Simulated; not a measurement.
## InAs (F-43m): stress along the axis against strain, fitted and tested on a withheld row

The database entry behind the starting cell differs from later determinations by our own check (about 0.4 % short), so it need not match the best structure at ambient conditions.

System: InAs (F-43m), 1 As and 1 In in the cell. From the study “InAs (F-43m) under uniaxial strain along [001]”.

Method: DFT PBEsol, scalar-relativistic, plane waves, PAW; PAW set soft_1. Settings shared by all rows: cutoff 420 eV, 12×12×12 k-mesh, Gaussian occupations. The PAW files were made for PBE; the program adapts parts of them to the functional of the run, but their partial waves stay those of PBE, an approximation that was not tested in this session. Only the zone centre was solved, so an instability at another wavevector cannot show here. The k mesh is shifted off Γ, so the gap on the mesh misses a band edge that lies there. The shift also lowers the symmetry that the program can use, which splits degenerate modes slightly; labels are left out.

Stress is positive in compression; energies are extrapolated to zero smearing, and E0 is that at rest; the edges not held and the atoms are relaxed in each cell; all runs use 12×12×12 k points and Gaussian smearing of 0.015 eV.

Results; the value marked ? is withheld:

| strain (%) | stress along the axis (GPa) |
| --- | --- |
| -4 | 1.694 |
| -3 | 1.306 |
| -2 | 0.894 |
| -1 | 0.458 |
| 0 | ? |
| 1 | -0.483 |
| 2 | -0.984 |
| 3 | -1.504 |
| 4 | -2.041 |

**Question.** What stress along the axis should the row at strain = 0 % hold? Fit a suitable law to the other rows.

**Law.** Hooke's law makes the stress proportional to the strain at first, and higher-order elasticity bends the line, so a cubic is fitted; stress is positive in compression. In symbols, σ = c0 + c1 x + c2 x² + c3 x³, x in %, with stress along the axis in GPa.

**Fit.** Least squares on 8 rows gives c0 = -0.0020058, c1 = -0.4704, c2 = -0.010733 and c3 = 2.2138e-4.

| strain (%) | computed | fit | computed − fit |
| --- | --- | --- | --- |
| -4 | 1.694 | 1.6937 | 0.0003 |
| -3 | 1.306 | 1.3066 | -0.0006 |
| -2 | 0.894 | 0.8941 | -0.0001 |
| -1 | 0.458 | 0.4574 | 0.0006 |
| 1 | -0.483 | -0.4829 | -0.0001 |
| 2 | -0.984 | -0.9840 | 0.0000 |
| 3 | -1.504 | -1.5038 | -0.0002 |
| 4 | -2.041 | -2.0412 | 0.0002 |

The slope at zero strain gives a Young’s modulus of −100 c1 = 47 GPa along [001].

**Prediction.** At strain = 0 % the law predicts -0.0020 GPa. The computed value is -0.001 GPa, 0.0010 above the prediction. The row lies between fitted rows, so this is an interpolation. The miss is 3.1 times the rms residual of the fit, 0.0003.

Wall times in the study that this comes from, which may hold more runs than are used here (PBEsol, InAs, 2 atoms, k-mesh 12×12×12, cutoff 420 eV), all on 4 threads of Arm Neoverse V1, shared host:

| run | runs | wall time |
| --- | --- | --- |
| cell relaxation | 10 | 8.4 to 48 s each |
| DFPT phonons | 9 | 37 s to 1.7 min each |

[Hosts, paths, dates, database ids (printed as entryN), source tags and the programs' standing remarks are cut or masked in the printed files.]
